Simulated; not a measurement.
# LiF (Griceite, Fm-3m): free strain along [001] against strain, fitted and tested on a withheld row

System: LiF (Griceite, Fm-3m), 1 Li and 1 F in the cell. From the study “LiF (Griceite, Fm-3m) under biaxial strain in the (001) plane”.

Method: DFT LDA, scalar-relativistic, plane waves, PAW; PAW set soft_1. Settings shared by all rows: cutoff 420 eV. The PAW files were made for PBE; the program adapts parts of them to the functional of the run, but their partial waves stay those of PBE, an approximation that was not tested in this session. Only the zone centre was solved, so an instability at another wavevector cannot show here.

Stress is positive in compression; energies are extrapolated to zero smearing, and E0 is that at rest; the axis is the normal of the plane; the edges not held and the atoms are relaxed in each cell.

The table, with one value held back:

| strain (%) | free strain along [001] (%) |
| --- | --- |
| -4 | 2.888 |
| -3 | 2.101 |
| -2 | 1.358 |
| -1 | 0.654 |
| 0 | 0.000 |
| 1 | ? |
| 2 | -1.217 |
| 3 | -1.780 |
| 4 | -2.314 |

What free strain along [001] should the row at strain = 1 % hold? Fit a suitable law to the other rows.

**Law.** A free edge answers a strain in proportion at first, so a cubic holds the ratio and its change. In symbols, y = c0 + c1 x + c2 x² + c3 x³, both in %, with free strain along [001] in %.

**Fit.** Least squares on 8 rows gives c0 = -0.0024614, c1 = -0.64144, c2 = 0.018097 and c3 = -5.5786e-4.

| strain (%) | computed | fit | computed − fit |
| --- | --- | --- | --- |
| -4 | 2.888 | 2.8886 | -0.0006 |
| -3 | 2.101 | 2.0998 | 0.0012 |
| -2 | 1.358 | 1.3573 | 0.0007 |
| -1 | 0.654 | 0.6576 | -0.0036 |
| 0 | 0.000 | -0.0025 | 0.0025 |
| 2 | -1.217 | -1.2174 | 0.0004 |
| 3 | -1.780 | -1.7790 | -0.0010 |
| 4 | -2.314 | -2.3144 | 0.0004 |

At zero strain the ratio is −c1 = 0.641, which for a (001) plane of a cubic crystal is 2 C12/C11.

**Prediction.** At strain = 1 % the law predicts -0.6264 %. The computed value is -0.624 %, 0.0024 above the prediction (0.4 % of it). The row lies between fitted rows, so this is an interpolation. The miss is 1.4 times the rms residual of the fit, 0.0017.

Measured cost of this study's runs, whether or not they are used above (LDA, LiF, 2 atoms, cutoff 420 eV), all on 4 threads of Arm Neoverse N1, shared host:

| run | k-mesh | runs | wall time |
| --- | --- | --- | --- |
| cell relaxation | 10×10×10 | 2 | 0.81 to 2.6 s each |
| cell relaxation | 12×12×12 | 9 | 1.6 to 6.7 s each |
| DFPT phonons | 12×12×12 | 9 | 6.2 to 17 s each |

[Hosts, paths, dates, database ids (printed as entryN), source tags and the programs' standing remarks are cut or masked in the printed files.]
